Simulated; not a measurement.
# The self-interstitial O_i (6-fold void) in SiO2 (P3_121) at charge −2

Aim: the structure, spin and electronic states of O_i (6-fold void) in SiO2 (P3_121) with charge −2. The model is a cell of 72 host atoms with 1 O put in.

Calculated with an electronic-structure code; plane-wave PAW DFT, r2SCAN; relaxation and single points of a defect supercell at fixed charge in a uniform background.

### 1. The starting structure

The cell holds 73 atoms: 24 Si and 49 O. Cell: a = 9.842 Å, b = 9.842 Å, c = 10.833 Å, α = 90.0°, β = 90.0°, γ = 120.0°. It derives from SiO2 (space group P3_121). Nearest the centre at fractional (0.497, 0.163, 0.100): O73 at 0.00 Å, O8 at 2.21 Å, O42 at 2.22 Å, O23 at 2.22 Å, O43 at 2.22 Å, Si3 at 2.37 Å, O18 at 2.44 Å, O49 at 2.55 Å. The cell carries charge −2.

Known beforehand: the electronic dielectric constant, (2.49, 2.49, 2.52), and the static one, (4.64, 4.64, 4.86), computed on the host (DFPT, PBEsol, on the r2SCAN cell), and a cell off the functional's own equilibrium shifts the ionic part.

The cell's shortest repeat is 9.8 Å.

The run is spin-polarised, with the moment locked to 2 μB.

### 2. Geometry, r2SCAN

Each atom starts 0.05 Å or so off its site in a random direction. Forces are taken at one point at (¼, ¼, ¼). The cell holds 2 electrons more than the neutral one, with a uniform background that keeps it neutral on the whole. The moment is locked at 2 μB to get this spin state; other moments, where tried, are runs of their own.

File qm2_M2.relax/input.yaml:

```yaml
crystal:
  lattice:
    - [9.84220413, 0.0, 0.0]
    - [-4.92110207, 8.52359881, 0.0]
    - [0.0, 0.0, 10.83306953]
  atoms:
    - { symbol: Si, position: [0.26551436, 0.26551436, 0.0] }
    - { symbol: Si, position: [0.0, 0.23448564, 0.33333333] }
    - { symbol: Si, position: [0.23448564, 0.0, 0.16666667] }
    - { symbol: O, position: [0.13451903, 0.2066065, 0.39229212] }
    - { symbol: O, position: [0.2933935, 0.42791253, 0.05895878] }
    - { symbol: O, position: [0.07208747, 0.36548097, 0.22562545] }
    - { symbol: O, position: [0.2066065, 0.13451903, 0.10770788] }
    - { symbol: O, position: [0.36548097, 0.07208747, 0.27437455] }
    - { symbol: O, position: [0.42791253, 0.2933935, 0.44104122] }
    - { symbol: Si, position: [0.26551436, 0.26551436, 0.5] }
    - { symbol: Si, position: [0.0, 0.23448564, 0.83333333] }
    - { symbol: Si, position: [0.23448564, 0.0, 0.66666667] }
    - { symbol: O, position: [0.13451903, 0.2066065, 0.89229212] }
    - { symbol: O, position: [0.2933935, 0.42791253, 0.55895878] }
    - { symbol: O, position: [0.07208747, 0.36548097, 0.72562545] }
    - { symbol: O, position: [0.2066065, 0.13451903, 0.60770788] }
    - { symbol: O, position: [0.36548097, 0.07208747, 0.77437455] }
    - { symbol: O, position: [0.42791253, 0.2933935, 0.94104122] }
    - { symbol: Si, position: [0.26551436, 0.76551436, 0.0] }
    - { symbol: Si, position: [0.0, 0.73448564, 0.33333333] }
    - { symbol: Si, position: [0.23448564, 0.5, 0.16666667] }
    - { symbol: O, position: [0.13451903, 0.7066065, 0.39229212] }
    - { symbol: O, position: [0.2933935, 0.92791253, 0.05895878] }
    - { symbol: O, position: [0.07208747, 0.86548097, 0.22562545] }
    - { symbol: O, position: [0.2066065, 0.63451903, 0.10770788] }
    - { symbol: O, position: [0.36548097, 0.57208747, 0.27437455] }
    - { symbol: O, position: [0.42791253, 0.7933935, 0.44104122] }
    - { symbol: Si, position: [0.26551436, 0.76551436, 0.5] }
    - { symbol: Si, position: [0.0, 0.73448564, 0.83333333] }
    - { symbol: Si, position: [0.23448564, 0.5, 0.66666667] }
    - { symbol: O, position: [0.13451903, 0.7066065, 0.89229212] }
    - { symbol: O, position: [0.2933935, 0.92791253, 0.55895878] }
    - { symbol: O, position: [0.07208747, 0.86548097, 0.72562545] }
    - { symbol: O, position: [0.2066065, 0.63451903, 0.60770788] }
    - { symbol: O, position: [0.36548097, 0.57208747, 0.77437455] }
    - { symbol: O, position: [0.42791253, 0.7933935, 0.94104122] }
    - { symbol: Si, position: [0.76551436, 0.26551436, 0.0] }
    - { symbol: Si, position: [0.5, 0.23448564, 0.33333333] }
    - { symbol: Si, position: [0.73448564, 0.0, 0.16666667] }
    - { symbol: O, position: [0.63451903, 0.2066065, 0.39229212] }
    - { symbol: O, position: [0.7933935, 0.42791253, 0.05895878] }
    - { symbol: O, position: [0.57208747, 0.36548097, 0.22562545] }
    - { symbol: O, position: [0.7066065, 0.13451903, 0.10770788] }
    - { symbol: O, position: [0.86548097, 0.07208747, 0.27437455] }
    - { symbol: O, position: [0.92791253, 0.2933935, 0.44104122] }
    - { symbol: Si, position: [0.76551436, 0.26551436, 0.5] }
    - { symbol: Si, position: [0.5, 0.23448564, 0.83333333] }
    - { symbol: Si, position: [0.73448564, 0.0, 0.66666667] }
    - { symbol: O, position: [0.63451903, 0.2066065, 0.89229212] }
    - { symbol: O, position: [0.7933935, 0.42791253, 0.55895878] }
    - { symbol: O, position: [0.57208747, 0.36548097, 0.72562545] }
    - { symbol: O, position: [0.7066065, 0.13451903, 0.60770788] }
    - { symbol: O, position: [0.86548097, 0.07208747, 0.77437455] }
    - { symbol: O, position: [0.92791253, 0.2933935, 0.94104122] }
    - { symbol: Si, position: [0.76551436, 0.76551436, 0.0] }
    - { symbol: Si, position: [0.5, 0.73448564, 0.33333333] }
    - { symbol: Si, position: [0.73448564, 0.5, 0.16666667] }
    - { symbol: O, position: [0.63451903, 0.7066065, 0.39229212] }
    - { symbol: O, position: [0.7933935, 0.92791253, 0.05895878] }
    - { symbol: O, position: [0.57208747, 0.86548097, 0.22562545] }
    - { symbol: O, position: [0.7066065, 0.63451903, 0.10770788] }
    - { symbol: O, position: [0.86548097, 0.57208747, 0.27437455] }
    - { symbol: O, position: [0.92791253, 0.7933935, 0.44104122] }
    - { symbol: Si, position: [0.76551436, 0.76551436, 0.5] }
    - { symbol: Si, position: [0.5, 0.73448564, 0.83333333] }
    - { symbol: Si, position: [0.73448564, 0.5, 0.66666667] }
    - { symbol: O, position: [0.63451903, 0.7066065, 0.89229212] }
    - { symbol: O, position: [0.7933935, 0.92791253, 0.55895878] }
    - { symbol: O, position: [0.57208747, 0.86548097, 0.72562545] }
    - { symbol: O, position: [0.7066065, 0.63451903, 0.60770788] }
    - { symbol: O, position: [0.86548097, 0.57208747, 0.77437455] }
    - { symbol: O, position: [0.92791253, 0.7933935, 0.94104122] }
    - { symbol: O, position: [0.496901, 0.162989, 0.099574] }
  host:
    repeats: [2, 2, 2]
    atoms:
      - { symbol: Si, position: [0.53102872, 0.53102872, 0.0] }
      - { symbol: Si, position: [0.0, 0.46897128, 0.66666667] }
      # ... 7 more atoms of the perfect host
total_charge: -2
basis:
  ecutwfc: 500
  xc_grid: 2
hamiltonian:
  xc: r2scan
  pseudopotentials: { kind: paw, paw: { folder: soft_1 } }
kpoints:
  mp_grid: { grid: [1, 1, 1], shift: [0.25, 0.25, 0.25] }
magnetization:
  spin_polarized: true
  initial_magnetization: 2
  spin_locking: { lock_magnetization: hard }
scf:
  occupations: { method: fixed }
  max_iter: 60
output:
  forces: true
  charged_corrections:
    epsilon: [2.49, 2.49, 2.52]
    static_epsilon: [4.64, 4.64, 4.86]
    defect_position: [0.496901, 0.162989, 0.099574]
relax:
  f_tol: 0.02
  max_steps: 80
  random_displacement: { amplitude: 0.05, seed: 7677 }
checkpoint:
  write: "../qm2_M2.relax.run"
  compress: false
  write_wavefunctions: true
  write_every: 100000
```

Started as:

```sh
$ dft run input.yaml --threads 8 --pin off --max-ram 22609MiB --backend cpu --events-out ev --progress --plain --runs-dir out
```

Numbers of over 12 decimals in the logs are rounded to 6 here.

Output:

```text
[... repeated set-up lines and file paths are left out, and long positions are rounded to six places ...]
Warning: This run holds its total moment fixed (magnetization.spin_locking.lock_magnetization: hard) and mixes its density by anderson or broyden (scf.mixing.algorithm, typed or taken by auto). [...]
Engine: dft, aarch64-unknown-linux-gnu
Pseudopotentials: kind: paw
Pseudopotential: Si, paw, valence charge 4, recommended cutoff 500 eV (meta_gga), soft_1/Si.paw
Pseudopotential: O, paw, valence charge 6, recommended cutoff 500 eV (meta_gga), soft_1/O.paw
Functional definition: r2SCAN
  parameter k0 = 0.174
  parameter k1 = 0.065
  parameter a1 = 4.9479
  exchange = r2scan_x(k0 = k0, k1 = k1, a1 = a1)
  correlation = r2scan_c
Crystal: 73 atoms, lattice volume = 908.797 Å³
Basis set: ecut = 500 eV, 23025 PW (Γ), exchange–correlation on 144×144×160 points (8 copies of the dense FFT grid, shifted against one another)
Bands: 270, of which v1, the nominal top of the filled ones, is band 196 counted from 1 (195 counted from 0)
Symmetry: 1 space group operations
k-points: 1
Non-local potential: Si, projectors of the file, l = 0: 2, l = 1: 2, l = 2: 1
Non-local potential: O, projectors of the file, l = 0: 2, l = 1: 2, l = 2: 1
PAW form: soft (Blöchl's): semilocal exchange-correlation on the pseudo side does not see the compensation charge
PAW frozen core: Si, regenerated for the run's functional (the file was generated under x = pbe(κ = 0.804, μ = 0.219515), c = pbe(β = 0.066725))
PAW frozen core: O, regenerated for the run's functional (the file was generated under x = pbe(κ = 0.804, μ = 0.219515), c = pbe(β = 0.066725))
PAW one-centre angular grid: Si, 302 points (default); XC on 160 Gauss nodes
PAW one-centre angular grid: O, 302 points (default); XC on 160 Gauss nodes
Initial density: superposition of atomic densities (chi_scale 0.1, normalization cell, long waves kept (reshape's long-wave potential 0.18 eV rms))
Starting moments: Σ|m| = 2 μB on 73 of 73 sites
Initial wavefunctions: pseudopotential atomic-orbital guess
Functional: x = r2scan, c = r2scan; τ floored in thin density (d = 2e-4 eV/Å³)
SCF iter   1: F=—  HF=-43288.152338 eV  |F-HF|=—  |Δ(HF+E_count)|=         —  Δρ=6.39e-2 (↑6.18e-2 ↓6.39e-2)  dr2=1.26e2  dr2_τ=4.04e0  dr2_m=1.12e0  M=2.000 μB ∫|m|=2.007 μB  β_m=1.20  ethr=3.10e-3  ⟨swp⟩=5.0  Hψ=1872  notcnv=0  defer=142
preconditioner: auto → Resta (q_TF=auto, 2.372 Å⁻¹)  ε∞=3.0  [insulator: Δε(μ)=0.229 eV  Ē_g=15.146 eV  n_scr=212 (ndim 8)  ℏωp=21.2 eV  f_vac=0.004  ε∞_Penn≈3.0]
spin=Collinear: Resta preconditioning applied to the charge; magnetization (m = ρ↑ − ρ↓) channel mixes plain (no charge-response kernel on spin).
SCF iter   2: F=—  HF=-43266.435896 eV  |F-HF|=—  |Δ(HF+E_count)|=    2.17e1  Δρ=3.19e-2 (↑3.18e-2 ↓3.19e-2)  dr2=3.42e1  dr2_τ=3.76e-1  dr2_m=7.15e-3  M=2.000 μB ∫|m|=2.084 μB  β_m=1.20  ethr=3.10e-3  ⟨swp⟩=3.5  Hψ=966  notcnv=0  defer=143  κ⁻¹=1.0e0(r=1)
SCF iter   3: F=—  HF=-43264.655970 eV  |F-HF|=—  |Δ(HF+E_count)|=    1.78e0  Δρ=1.63e-2 (↑1.61e-2 ↓1.63e-2)  dr2=4.64e0  dr2_τ=8.79e-2  dr2_m=8.92e-3  M=2.000 μB ∫|m|=2.091 μB  β_m=1.20  ethr=3.10e-3  ⟨swp⟩=3.0  Hψ=810  notcnv=0  defer=143  κ⁻¹=6.1e-2(r=2)
SCF iter   4: F=—  HF=-43265.370573 eV  |F-HF|=—  |Δ(HF+E_count)|=   7.15e-1  Δρ=1.02e-2 (↑1.02e-2 ↓1.02e-2)  dr2=1.57e0  dr2_τ=3.82e-2  dr2_m=1.49e-3  M=2.000 μB ∫|m|=2.105 μB  β_m=1.20  ethr=1.18e-3  ⟨swp⟩=2.0  Hψ=560  notcnv=0  defer=144  κ⁻¹=7.9e-3(r=3)
SCF iter   5: F=—  HF=-43265.718640 eV  |F-HF|=—  |Δ(HF+E_count)|=   3.48e-1  Δρ=1.36e-3 (↑1.29e-3 ↓1.36e-3)  dr2=3.95e-2  dr2_τ=1.11e-3  dr2_m=1.85e-3  M=2.000 μB ∫|m|=2.111 μB  β_m=1.20  ethr=4.00e-4  ⟨swp⟩=3.0  Hψ=709  notcnv=0  defer=144  κ⁻¹=6.1e-4(r=4)
SCF iter   6: F=—  HF=-43265.737204 eV  |F-HF|=—  |Δ(HF+E_count)|=   1.86e-2  Δρ=9.07e-4 (↑9.07e-4 ↓8.99e-4)  dr2=1.66e-2  dr2_τ=4.97e-4  dr2_m=3.51e-5  M=2.000 μB ∫|m|=2.109 μB  β_m=1.20  ethr=1.01e-5  ⟨swp⟩=2.0  Hψ=856  notcnv=0  defer=144  κ⁻¹=7.7e-5(r=5)
SCF iter   7: F=—  HF=-43265.748253 eV  |F-HF|=—  |Δ(HF+E_count)|=   1.10e-2  Δρ=3.67e-4 (↑3.39e-4 ↓3.67e-4)  dr2=2.48e-3  dr2_τ=6.77e-5  dr2_m=2.18e-5  M=2.000 μB ∫|m|=2.108 μB  β_m=1.20  ethr=4.24e-6  ⟨swp⟩=2.5  Hψ=707  notcnv=0  defer=144  κ⁻¹=1.4e-5(r=6)
SCF iter   8: F=—  HF=-43265.750804 eV  |F-HF|=—  |Δ(HF+E_count)|=   2.55e-3  Δρ=1.45e-4 (↑1.35e-4 ↓1.45e-4)  dr2=4.67e-4  dr2_τ=8.95e-6  dr2_m=4.78e-6  M=2.000 μB ∫|m|=2.108 μB  β_m=1.20  ethr=6.33e-7  ⟨swp⟩=2.0  Hψ=704  notcnv=0  defer=144  κ⁻¹=6.6e-6(r=7)
SCF iter   9: F=—  HF=-43265.751112 eV  |F-HF|=—  |Δ(HF+E_count)|=   3.08e-4  Δρ=8.71e-5 (↑7.30e-5 ↓8.71e-5)  dr2=1.18e-4  dr2_τ=2.24e-6  dr2_m=1.56e-6  M=2.000 μB ∫|m|=2.108 μB  β_m=1.20  ethr=1.19e-7  ⟨swp⟩=2.0  Hψ=700  notcnv=0  defer=144  κ⁻¹=6.4e-7(r=8)
SCF iter  10: F=—  HF=-43265.751171 eV  |F-HF|=—  |Δ(HF+E_count)|=   5.97e-5  Δρ=5.73e-5 (↑4.35e-5 ↓5.73e-5)  dr2=4.06e-5  dr2_τ=6.94e-7  dr2_m=9.27e-7  M=2.000 μB ∫|m|=2.108 μB  β_m=1.20  ethr=3.00e-8  ⟨swp⟩=2.0  Hψ=700  notcnv=0  defer=144  κ⁻¹=6.7e-7(r=8)
SCF iter  11: F=—  HF=-43265.751201 eV  |F-HF|=—  |Δ(HF+E_count)|=   2.94e-5  Δρ=3.82e-5 (↑2.60e-5 ↓3.82e-5)  dr2=1.49e-5  dr2_τ=1.27e-7  dr2_m=3.80e-7  M=2.000 μB ∫|m|=2.108 μB  β_m=1.20  ethr=1.04e-8  ⟨swp⟩=3.0  Hψ=702  notcnv=0  defer=144  κ⁻¹=8.6e-7(r=8)
SCF iter  12: F=-43265.751211 eV  HF=-43265.751209 eV  |F-HF|=2.50e-6  |Δ(HF+E_count)|=   7.98e-6  Δρ=2.98e-5 (↑1.93e-5 ↓2.98e-5)  dr2=8.76e-6  dr2_τ=5.26e-8  dr2_m=2.82e-7  M=2.000 μB ∫|m|=2.108 μB  ethr=2.55e-9  ⟨swp⟩=5.0  Hψ=1389  notcnv=0
SCF 1 converged in 12 iterations: F = -43265.751211 eV  dr2 = 8.76e-6
  greatest PAW one-centre occupation: 0.894 electrons in one spin orbital (limit 2), on the O atom at site 72 (counted from 0), in its partial waves of l = 0
relax step   1: F+E_penalty+E_count = -43265.75121123 eV  Δ(F+E_penalty+E_count) = +0.000e0 eV  max|allowed force component| = 4.737e0 eV/Å  Δτ_max = 0.0000 Å  (12 SCF iters, dr2 threshold 1.00e-5 eV, accepted)
[... the SCF cycles and remarks between the steps are left out from here to the last step ...]
relax step   2: F+E_penalty+E_count = -43268.37727468 eV  Δ(F+E_penalty+E_count) = -2.626e0 eV  max|allowed force component| = 3.205e0 eV/Å  Δτ_max = 0.1985 Å  (11 SCF iters, dr2 threshold 1.00e-4 eV, accepted)
relax step   3: F+E_penalty+E_count = -43270.42192363 eV  Δ(F+E_penalty+E_count) = -2.045e0 eV  max|allowed force component| = 1.436e0 eV/Å  Δτ_max = 0.1949 Å  (11 SCF iters, dr2 threshold 1.00e-4 eV, accepted)
[...]
relax step  18: F+E_penalty+E_count = -43271.78475015 eV  Δ(F+E_penalty+E_count) = +2.874e-3 eV  max|allowed force component| = 1.528e-1 eV/Å  Δτ_max = 0.1054 Å  (10 SCF iters, rejected (line search))
relax step  19: F+E_penalty+E_count = -43271.78857617 eV  Δ(F+E_penalty+E_count) = -9.517e-4 eV  max|allowed force component| = 6.798e-2 eV/Å  Δτ_max = 0.0513 Å  (10 SCF iters, accepted)
relax step  20: F+E_penalty+E_count = -43271.78924911 eV  Δ(F+E_penalty+E_count) = -6.729e-4 eV  max|allowed force component| = 1.948e-2 eV/Å  Δτ_max = 0.0188 Å  (6 SCF iters, dr2 threshold 4.60e-6 eV, accepted)
iter 1 solved again at ethr=9.51e-10 eV; its pass at ethr=3.10e-3 eV (dr2=3.73e-6 eV) is discarded
SCF iter   1: F=—  HF=-43271.789248 eV  |F-HF|=—  |Δ(HF+E_count)|=         —  Δρ=1.53e-5 (↑1.32e-5 ↓1.53e-5)  dr2=3.73e-6  dr2_τ=7.85e-8  dr2_m=6.93e-8  M=2.000 μB ∫|m|=2.135 μB  β_m=1.20  ethr=9.51e-10  ⟨swp⟩=1.0  Hψ=1228  notcnv=0  defer=140
SCF iter   2: F=—  HF=-43271.789249 eV  |F-HF|=—  |Δ(HF+E_count)|=   6.67e-7  Δρ=1.00e-5 (↑1.00e-5 ↓1.00e-5)  dr2=2.04e-6  dr2_τ=3.58e-8  dr2_m=2.38e-9  M=2.000 μB ∫|m|=2.135 μB  β_m=1.20  ethr=9.51e-10  ⟨swp⟩=2.0  Hψ=699  notcnv=0  defer=140  κ⁻¹=1.0e0(r=1)
SCF iter   3: F=—  HF=-43271.789250 eV  |F-HF|=—  |Δ(HF+E_count)|=   1.04e-6  Δρ=3.28e-6 (↑3.11e-6 ↓3.28e-6)  dr2=3.29e-7  dr2_τ=4.86e-9  dr2_m=4.87e-9  M=2.000 μB ∫|m|=2.135 μB  β_m=1.20  ethr=5.21e-10  ⟨swp⟩=2.0  Hψ=701  notcnv=0  defer=140  κ⁻¹=4.6e-2(r=2)
SCF iter   4: F=-43271.789250 eV  HF=-43271.789250 eV  |F-HF|=4.10e-8  |Δ(HF+E_count)|=   2.13e-7  Δρ=1.52e-6 (↑1.52e-6 ↓1.46e-6)  dr2=9.10e-8  dr2_τ=9.70e-10  dr2_m=8.61e-10  M=2.000 μB ∫|m|=2.135 μB  ethr=2.55e-11  ⟨swp⟩=4.0  Hψ=1525  notcnv=0
SCF 21 converged in 4 iterations: F = -43271.789250 eV  dr2 = 9.10e-8
relax step  21: F+E_penalty+E_count = -43271.78924980 eV  Δ(F+E_penalty+E_count) = -6.977e-7 eV  max|allowed force component| = 1.956e-2 eV/Å  Δτ_max = 0.0000 Å  (4 SCF iters, accepted)
NSCF: frozen V_eff on 1 k-points
the band table was solved once a step of the walk had ended and its energy, with any forces and stress, was formed, with the checks that follow a solve (2901 applications of the Hamiltonian). They found nothing against the state; [...]
iter 1 solved again at ethr=2.32e-11 eV; its pass at ethr=3.10e-3 eV (dr2=9.10e-8 eV) is discarded
SCF iter   1: F=—  HF=-43271.789250 eV  |F-HF|=—  |Δ(HF+E_count)|=         —  Δρ=1.52e-6 (↑1.52e-6 ↓1.46e-6)  dr2=9.11e-8  dr2_τ=9.69e-10  dr2_m=8.61e-10  M=2.000 μB ∫|m|=2.135 μB  β_m=1.20  ethr=2.32e-11  ⟨swp⟩=1.0  Hψ=1502  notcnv=0
SCF iter   2: F=-43271.789250 eV  HF=-43271.789250 eV  |F-HF|=3.04e-8  |Δ(HF+E_count)|=   2.00e-8  Δρ=1.08e-6 (↑1.08e-6 ↓1.03e-6)  dr2=5.27e-8  dr2_τ=4.02e-10  dr2_m=6.45e-11  M=2.000 μB ∫|m|=2.135 μB  ethr=2.32e-11  ⟨swp⟩=3.0  Hψ=1193  notcnv=0
SCF 22 converged in 2 iterations: F = -43271.789250 eV  dr2 = 5.27e-8
NSCF: frozen V_eff on 1 k-points
the band table was solved once a step of the walk had ended and its energy, with any forces and stress, was formed, with the checks that follow a solve (1874 applications of the Hamiltonian). They found nothing against the state; [...]
SCF converged after 2 iterations
Stability not checked: this state was not tested for a lower state beside it, because the mixer in use, unlike msr1, does not test its closes by its own steps (another_mixer; see scf.mixing.algorithm and scf.lower_state_search)
Magnetization: 2.0000 μB (197.0000 up, 195.0000 down)
Absolute magnetization: 2.1344 μB (∫|ρ↑−ρ↓|, with the PAW one-centre terms)
Spin contamination: 0.0057 ħ² per cell (⟨S²⟩ above its minimum at these occupations)
Per-site moments (μB) at R_I (Å): [(0.00144745, 0.665026), (0.00151126, 0.663901), (0.00150517, 0.661809), [... 70 left out ...]
Free energy (F): -43271.789250 eV
Harris-Foulkes:  -43271.789250 eV  (|F-HF|=3.04e-8)
Internal energy: -43271.789250 eV  (E = F + TS)
E sigma→0 (E₀):  -43271.789250 eV
Fermi energy:    7.728828 (↑ 9.447880, ↓ 3.097528) eV
--- Per-component energies (eV) ---
  E_band       = -1913.067632
  E_kinetic    = 9601.727110
  E_local      = -23672.240088  (includes V_loc(G=0)·N_el)
  E_nonlocal   = 3047.740760
  E_hartree    = 8690.814864
  E_xc         = -4811.970957
  E_vxc        = -6352.341993  (∫ρ·V_xc dr)
  E_paw        = -20570.058989  (= ΣΔE_a)
  E_vpaw       = -2316.100595  (= ΣTr[D̂ρ^β])
  E_aug_tail   = 0.013803  (compensation charges beyond the density's cutoff)
  E_vtau       = 396.503987  (kinetic-family band-sum trace: ∫τ·v_τ [+ j·A + Jᵃ·Aᵃ] dr)
  E_ewald      = -15554.416243
  E_core_change = -3.399510  (= ΣΔE_core)
  E_smearing   = -0.000000  (= −TS)
  E_closure    = 0.000000  (closes the sum)
  E_deformation_potential = -23.917974  (in the stress; not in F)
  Σ components = -43271.789250   (vs F -43271.789250, Δ=0.00e0)
--- Forces (eV/Å), atoms counted from 1 ---
  atom   1  Si     0.00788082    -0.00245744    -0.00082707
  atom   2  Si     0.00277884     0.00293760     0.00522454
  atom   3  Si     0.00033812    -0.00097939    -0.00345416
  [... 4 atoms left out ...]
  atom   8  O      0.00232254     0.00129371     0.00121399
  [... 9 atoms left out ...]
  atom  18  O     -0.00284320    -0.00021065     0.00237420
  [... 4 atoms left out ...]
  atom  23  O      0.00218190     0.00131483     0.00112266
  [... 13 atoms left out ...]
  atom  37  Si    -0.01556917    -0.00081707    -0.01955841
  atom  38  Si    -0.00133610     0.00020290     0.00165599
  [... 3 atoms left out ...]
  atom  42  O      0.00056235    -0.00032222     0.00036588
  atom  43  O      0.00635308     0.00713434     0.00538196
  [... 5 atoms left out ...]
  atom  49  O      0.00097088    -0.01068333     0.00994150
  [... 23 atoms left out ...]
  atom  73  O      0.00226523     0.00432080    -0.00476933
  max |Σ_I F_I| component: 2.04e-3 eV/Å
--- Charged-cell corrections in eV (Makov–Payne, q = -2.000 e, ε = [4.640, 4.640, 4.860]) ---
  F (periodic)     = -43271.789250  (uncorrected; the corrections below are reported, never added to it)
  E_corr1          = +1.791898  (monopole, q²α_M/2ε̄L, of the cell on which ε is isotropic)
  F Makov-Payne    = -43269.997352  (F + E_corr1; no measured alignment; for a localised charge, not one spread in a band: unchecked)
  no potential alignment in this run, which stands beside a crystal: run the host's input off dft write-host-input, and read the two finished runs by dft place-levels (neither reads a slab, a wire or a sheet, whose cell leaves a vacuum)
--- Band table (eV) ---
  k-point 0 ↑: bands = ["-18.1693", "-18.0208", "-17.9983", "-17.9399", [... 262 left out ...] "15.0717", "15.1325", "15.1451", "15.1957"]
  k-point 0 ↓: bands = ["-18.1510", "-18.0047", "-17.9812", "-17.9209", [... 262 left out ...] "15.1315", "15.1871", "15.2037", "15.2595"]
--- Relaxed structure (21 steps of the walk, 20 accepted, 0 SCFs on fresh bases) ---
  F+E_penalty+E_count = -43271.78924980 eV   max|allowed force component| = 1.956e-2 eV/Å
  atoms:
    - { symbol: Si, position: [0.268750, 0.265278, -0.003587] }
    - { symbol: Si, position: [0.000332, 0.223291, 0.343957] }
    - { symbol: Si, position: [0.230231, -0.003569, 0.166158] }
    [... 4 atoms left out ...]
    - { symbol: O, position: [0.368100, 0.071561, 0.268993] }
    [... 9 atoms left out ...]
    - { symbol: O, position: [0.431944, 0.295973, 0.937072] }
    [... 4 atoms left out ...]
    - { symbol: O, position: [0.265729, 0.903990, 0.060652] }
    [... 13 atoms left out ...]
    - { symbol: Si, position: [0.751413, 0.254419, 0.001846] }
    - { symbol: Si, position: [0.498824, 0.233172, 0.332359] }
    [... 3 atoms left out ...]
    - { symbol: O, position: [0.571309, 0.370132, 0.229896] }
    - { symbol: O, position: [0.772082, 0.184278, 0.144922] }
    [... 5 atoms left out ...]
    - { symbol: O, position: [0.680175, 0.272788, 0.858931] }
    [... 23 atoms left out ...]
    - { symbol: O, position: [0.583254, 0.087142, 0.004400] }
```

Wall time 12 min (8 threads of Arm Neoverse V2, shared host); peak memory 3.7 GiB; 68 min of CPU time.

(Continued in part 2 of 2.)

[Logs are printed without paths, hosts, clocks, repeated set-up lines and the standing remarks that a program may print on its own settings, such as how far it seeks lower states.]

[Hosts, paths, dates, database ids (printed as entryN), source tags and the programs' standing remarks are cut or masked in the printed files.]

[A defect's name tells the site on which it was built; relaxed atoms can leave that site.]

[For some hosts the program warned that the k-mesh of the response run may be too coarse for force constants and the static dielectric constant; such warnings are not shown here.]
